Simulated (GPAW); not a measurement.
# Second-order optical response of SiC (Moissanite)

How strongly does SiC (Moissanite) double the frequency of light?

Calculated with GPAW 26.7.0; DFT, LDA, plane-wave PAW (GPAW data sets), scalar-relativistic, independent-particle second-harmonic generation.

## Step 1: The starting structure

It takes space group P6_3mc (No. 186, hexagonal). Conventional cell: a = 3.076 Å, b = 3.076 Å, c = 5.048 Å, α = 90.00°, β = 90.00°, γ = 120.00°. Nearest to Si lie 4 C at 1.87 to 1.94 Å. C has 4 Si at 1.87 to 1.94 Å nearest. Farther neighbours are not listed.

## Step 2: Ground state

The self-consistent density comes first; it also tells whether there is a gap, which decides the occupations and the need for a Drude term.

This step: DFT, LDA, plane-wave PAW (GPAW data sets), scalar-relativistic, ground state (GPAW 26.7.0).

Contents of gs.py:

```python
from ase import Atoms
from ase.dft.bandgap import bandgap
from gpaw import GPAW, PW, FermiDirac

atoms = Atoms(['Si', 'Si', 'C', 'C'],
              cell=[[3.075999999976, 0.000000000000, 0.000000000000],
                    [-1.537999999988, 2.663894142020, 0.000000000000],
                    [0.000000000000, 0.000000000000, 5.048000000000]],
              scaled_positions=[[0.666666666667, 0.333333333333, 0.500000000000],
                                [0.333333333333, 0.666666666667, 0.000000000000],
                                [0.666666666667, 0.333333333333, 0.885000000000],
                                [0.333333333333, 0.666666666667, 0.385000000000]],
              pbc=[True, True, True])
atoms.calc = GPAW(mode=PW(400), xc='LDA', kpts={'size': (9, 9, 5), 'gamma': True},
                  occupations=FermiDirac(0.05), maxiter=150, txt='gs.txt')
print('energy (eV)', atoms.get_potential_energy())
print('Fermi level (eV)', atoms.calc.get_fermi_level())
print('valence electrons', atoms.calc.get_number_of_electrons())
print('gap (eV)', bandgap(atoms.calc, output=None)[0])
print('direct gap (eV)', bandgap(atoms.calc, direct=True, output=None)[0])
atoms.calc.write('gs.gpw')
```

On the command line:

```bash
$ OMP_NUM_THREADS=1 python gs.py
```

Numbers of over 12 decimals in the logs are rounded to 6 here.

What it wrote:

```text
__  _  _
 | _ |_)|_||  |
 |__||  | ||/\| - 26.7.0

Versions:
  Python: 3.12.14
  ASE:    3.29.0
  Numpy:  2.5.5
  Scipy:  1.18.1
  Libxc:  7.0.0

Input parameters:
  mode=PW(ecut=400.0),
  kpts=MonkhorstPack(size=(9, 9, 5), gamma=True),
  maxiter=150,
  occupations=Occupations(name='fermi-dirac', width=0.05, fixmagmom=False),
  xc=XC(name='LDA')

Diagonalizing LCAO Hamiltonian
Converting LCAO to pw mode

           C

[...]
|         12 |        15.792 |     0.000 |
|         13 |        16.926 |     0.000 |

Gap: 2.195 eV
Transition (v -> c):
  (s=0, k=0, n=7, [0.00, 0.00, 0.00]) -> (s=0, k=26, n=8, [0.33, 0.33, 0.00])
Direct/indirect transitions are different
Direct gap: 4.004 eV
Transition at: (s=0, k=39, n=7, [0.44, 0.00, 0.00])

--- standard output ---
energy (eV) -32.945722
Fermi level (eV) 9.626651
valence electrons 16.0
gap (eV) 2.195011
direct gap (eV) 4.004324
[key lines of the parts left out:]
Converged in 8 steps
Free energy:     -32.945722
dipole moment: (-0.000001, -0.000002, -8.894893)  # |e|*Ang
```

It took 9.1 s on 1 thread of Arm Neoverse V1, shared host; peak memory 0.14 GiB.

This step gave:

```
energy                 : -32.95 eV
Fermi energy           : 9.627 eV
gap on the k-mesh      : 2.195 eV
direct gap on the mesh : 4.004 eV
electrons              : 16
```

There is a gap, 2.20 eV on this mesh (points off the mesh can give less).

## Step 3: Momentum matrix elements

First the matrix elements, on the mesh without point-group folding.

This step: DFT, LDA, plane-wave PAW (GPAW data sets), scalar-relativistic, bands at fixed density, momentum matrix elements (GPAW 26.7.0).

Contents of nlo.py:

```python
from ase.dft.bandgap import bandgap
from gpaw import GPAW, FermiDirac
from gpaw.nlopt.matrixel import make_nlodata

calc = GPAW('gs.gpw').fixed_density(kpts={'size': (10, 10, 6), 'gamma': False}, nbands=30, convergence={'bands': 24},
                                    occupations=FermiDirac(0.001), symmetry={'point_group': False, 'time_reversal': True}, txt='nlo.txt')
print('gap (eV)', bandgap(calc, output=None)[0])
print('direct gap (eV)', bandgap(calc, direct=True, output=None)[0])
print('top band over the Fermi level (eV)', min(calc.get_eigenvalues(kpt=k)[23] for k in range(len(calc.get_ibz_k_points()))) - calc.get_fermi_level())
calc.write('nlo.gpw', mode='all')
make_nlodata('nlo.gpw', ni=0, nf=24).write('mml.npz')
```

On the command line:

```bash
$ OMP_NUM_THREADS=1 python nlo.py
```

What it wrote:

```text
Diagonalizing LCAO Hamiltonian
Converting LCAO to pw mode
convergence criteria:
- Maximum integral of absolute [eigenst]ate change: 4e-08 eV^2 / valence electron
maximum number of iterations: 150

SCF iterations
|iter     |      energy | eigst |  dens |
|iter:   1||             | +2.44 |       |
|iter:   2||             | +0.99 |       |
|iter:   3||             | -0.77 |       |
[...]
|iter:   7||             | -6.40 |       |
|iter:   8||             | -7.37 |       |
|iter:   9||             | -8.00c|       |
SCF steps: 9
  __  _  _
 | _ |_)|_||  |
[...]
Versions:
  Python: 3.12.14
  ASE:    3.29.0
  Numpy:  2.5.5
  Scipy:  1.18.1
  Libxc:  7.0.0

Input parameters:
  mode=PW(ecut=400.0),
  convergence={'bands': 24},
  gpts=array([15, 15, 24]),
  kpts=MonkhorstPack(size=(10, 10, 6), gamma=False),
  maxiter=150,
  nbands=30,
  occupations=Occupations(name='fermi-dirac', width=0.001, fixmagmom=False),
  parallel={},
  symmetry=Symmetry(point_group=False),
  xc=XC(name='LDA')

--- standard output ---
gap (eV) 2.584589
direct gap (eV) 4.086388
top band over the Fermi level (eV) 17.022142
At least 0.02 GB of memory is required on master.
Calculating momentum matrix elements for spin channel 0.
9.261060s |----------------------------------------| Time: 4.565s
```

Elapsed: 1.8 min, on 1 thread; peak memory 0.33 GiB.

Numbers from this step:

| Item | Value |
| --- | --- |
| direct gap on the mesh | 4.086 eV |

## Step 4: Second-harmonic generation

χ(2) couples two photons to one and vanishes in a crystal with a centre of inversion.

This step: DFT, LDA, plane-wave PAW (GPAW data sets), scalar-relativistic, independent-particle second-harmonic generation (GPAW 26.7.0).

Contents of shg.py:

```python
import numpy as np
from gpaw.mpi import world
from gpaw.nlopt.basic import NLOData
from gpaw.nlopt.shg import get_shg

nlodata = NLOData.load('mml.npz', comm=world)
w = np.linspace(0.05, 6, 121)
for pol in ['xxz', 'zxx', 'zzz']:
    x = get_shg(nlodata, freqs=w, eta=0.05, pol=pol, eshift=1.0, gauge='lg', out_name=f'shg_{pol}.npy')
    np.savetxt(f'shg_{pol}.txt', np.c_[w, x[1].real * 1e12, x[1].imag * 1e12], fmt='%.5g', header='eV, Re and Im chi(2) in pm/V')
```

On the command line:

```bash
$ OMP_NUM_THREADS=1 python shg.py
```

What it wrote:

```text

--- standard output ---
Calculating SHG spectrum (in 1 cores).
Calculation in the lg gauge for element xxz.
At least 47.46 MB of memory is required.
46.380901s |----------------------------------------| Time: 23.149s

Calculating SHG spectrum (in 1 cores).
Calculation in the lg gauge for element zxx.
At least 47.46 MB of memory is required.
47.239566s |----------------------------------------| Time: 23.474s

Calculating SHG spectrum (in 1 cores).
Calculation in the lg gauge for element zzz.
At least 47.46 MB of memory is required.
47.055888s |----------------------------------------| Time: 23.429s
```

The job ended after 71 s (1 thread; peak memory 0.1 GiB).

This step gave:

* largest chi(2) component at low energy: 11.10 pm/V
* largest chi(2) at a resonance: 213.4 pm/V

Sum at mesh points, not converged in k. |χ(2)(−2ω;ω,ω)| against pump photon energy:

```tsv
pump photon energy (eV)	xxz (pm/V)	zxx (pm/V)	zzz (pm/V)
0.25	9.10	11.2	7.43
0.50	9.32	11.4	7.58
0.75	9.70	11.8	7.83
1.00	10.3	12.4	8.21
1.25	11.1	13.3	8.75
1.50	12.2	14.5	9.50
1.75	13.8	16.2	10.6
2.00	16.1	18.6	12.1
2.25	19.6	22.1	14.5
2.50	25.5	28.0	19.1
2.75	37.5	40.8	34.5
3.00	54.7	48.5	31.7
3.25	109	119	24.1
3.50	96.8	108	9.50
3.75	109	188	95.2
4.00	97.8	146	136
4.25	41.7	134	138
4.50	91.5	162	115
4.75	80.5	166	95.8
5.00	66.7	86.7	90.1
5.25	44.1	91.6	67.5
5.50	26.2	58.3	57.9
5.75	36.8	63.3	34.0
6.00	41.2	62.8	33.8
```

## Step 5: Shift current

Without inversion, absorption moves charge within the cell, which gives a direct current under uniform light.

This step: DFT, LDA, plane-wave PAW (GPAW data sets), scalar-relativistic, independent-particle shift current (GPAW 26.7.0).

Contents of shift.py:

```python
import numpy as np
from ase.units import Ha
from gpaw.mpi import world
from gpaw.nlopt.basic import NLOData
from gpaw.nlopt.shift import get_shift

nlodata = NLOData.load('mml.npz', comm=world)
w = np.linspace(0.0, 8, 121)
for pol in ['xxz', 'zxx', 'zzz']:
    x = get_shift(nlodata, freqs=w, eta=0.2, pol=pol, eshift=1.0 / Ha, Etol=0.01, out_name=f'shift_{pol}.npy')
    np.savetxt(f'shift_{pol}.txt', np.c_[w, x[1].real * 1e6], fmt='%.5g', header='eV, sigma in uA/V^2')
```

On the command line:

```bash
$ OMP_NUM_THREADS=1 python shift.py
```

What it wrote:

```text

--- standard output ---
Calculating shift current (in 1 cores).
Calculation for element xxz.
At least 47.46 MB of memory is required.
1.400542s |----------------------------------------| Time: 0.624s

Calculating shift current (in 1 cores).
Calculation for element zxx.
At least 47.46 MB of memory is required.
1.286030s |----------------------------------------| Time: 0.627s

Calculating shift current (in 1 cores).
Calculation for element zzz.
At least 47.46 MB of memory is required.
1.195335s |----------------------------------------| Time: 0.582s
```

It took 2.6 s on 1 thread; peak memory 0.1 GiB.

This step gave:

* largest shift conductivity in size: 57.06 uA/V²

Sum at mesh points, not converged in k. Table of shift-current conductivity by photon energy; values in uA/V²:

```tsv
photon energy (eV)	xxz	zxx	zzz
0.00	0	0	0
0.25	0.00461	0.00758	-0.00429
0.50	0.00927	0.0153	-0.00863
0.75	0.0140	0.0232	-0.0131
1.00	0.0189	0.0314	-0.0177
1.25	0.0239	0.0402	-0.0226
1.50	0.0291	0.0496	-0.0277
1.75	0.0347	0.0598	-0.0333
2.00	0.0406	0.0711	-0.0395
2.25	0.0469	0.0837	-0.0463
2.50	0.0538	0.0980	-0.0539
2.75	0.0613	0.115	-0.0627
3.00	0.0696	0.134	-0.0730
3.25	0.0789	0.157	-0.0853
3.50	0.0896	0.185	-0.100
3.75	0.102	0.219	-0.119
4.00	0.117	0.263	-0.144
4.25	0.136	0.319	-0.179
4.50	0.161	0.394	-0.229
4.75	0.199	0.496	-0.309
5.00	0.266	0.639	-0.455
5.25	0.432	0.848	-0.782
5.50	1.03	1.14	-1.77
5.75	1.25	1.44	-3.87
6.00	-0.332	1.92	-4.75
6.25	0.449	8.96	-5.22
6.50	1.61	33.5	-4.45
6.75	1.69	52.8	-6.10
7.00	4.20	5.42	1.06
7.25	-3.14	-15.3	9.10
7.50	-2.98	-7.63	4.86
7.75	-0.0350	-3.71	2.19
8.00	0.848	-2.74	-0.208
```

## Step 6: Summary of results

```yaml
largest_chi_2_component_at_low_energy_second_harmonic_generation_zxx_scissors_1_ev: 11.1 pm/V
largest_shift_conductivity_in_size_shift_current_scissors_1_ev: 57.1 uA/V²
```

**Reading.** The largest component at low energy is 11.1 pm/V with a scissors shift of 1 eV; the highest resonance of the components run reaches 213 pm/V on the program's fine grid, a height that hangs on mesh and broadening. Heights and fine structure depend on the k-mesh and the broadening typed. These are independent-particle sums without local fields or excitons; the scissors shift is typed, and χ(2) falls as the gap grows. Second-order sums converge slowly in k, and this mesh is coarse, so single components can be off by a large factor.

[Machine, clock and banner lines and Python warnings are left out of the logs.]

[Logs are printed without paths, hosts, clocks, repeated set-up lines and the standing remarks that a program may print on its own settings, such as how far it seeks lower states.]

[Hosts, paths, dates, database ids (printed as entryN), source tags and the programs' standing remarks are cut or masked in the printed files.]
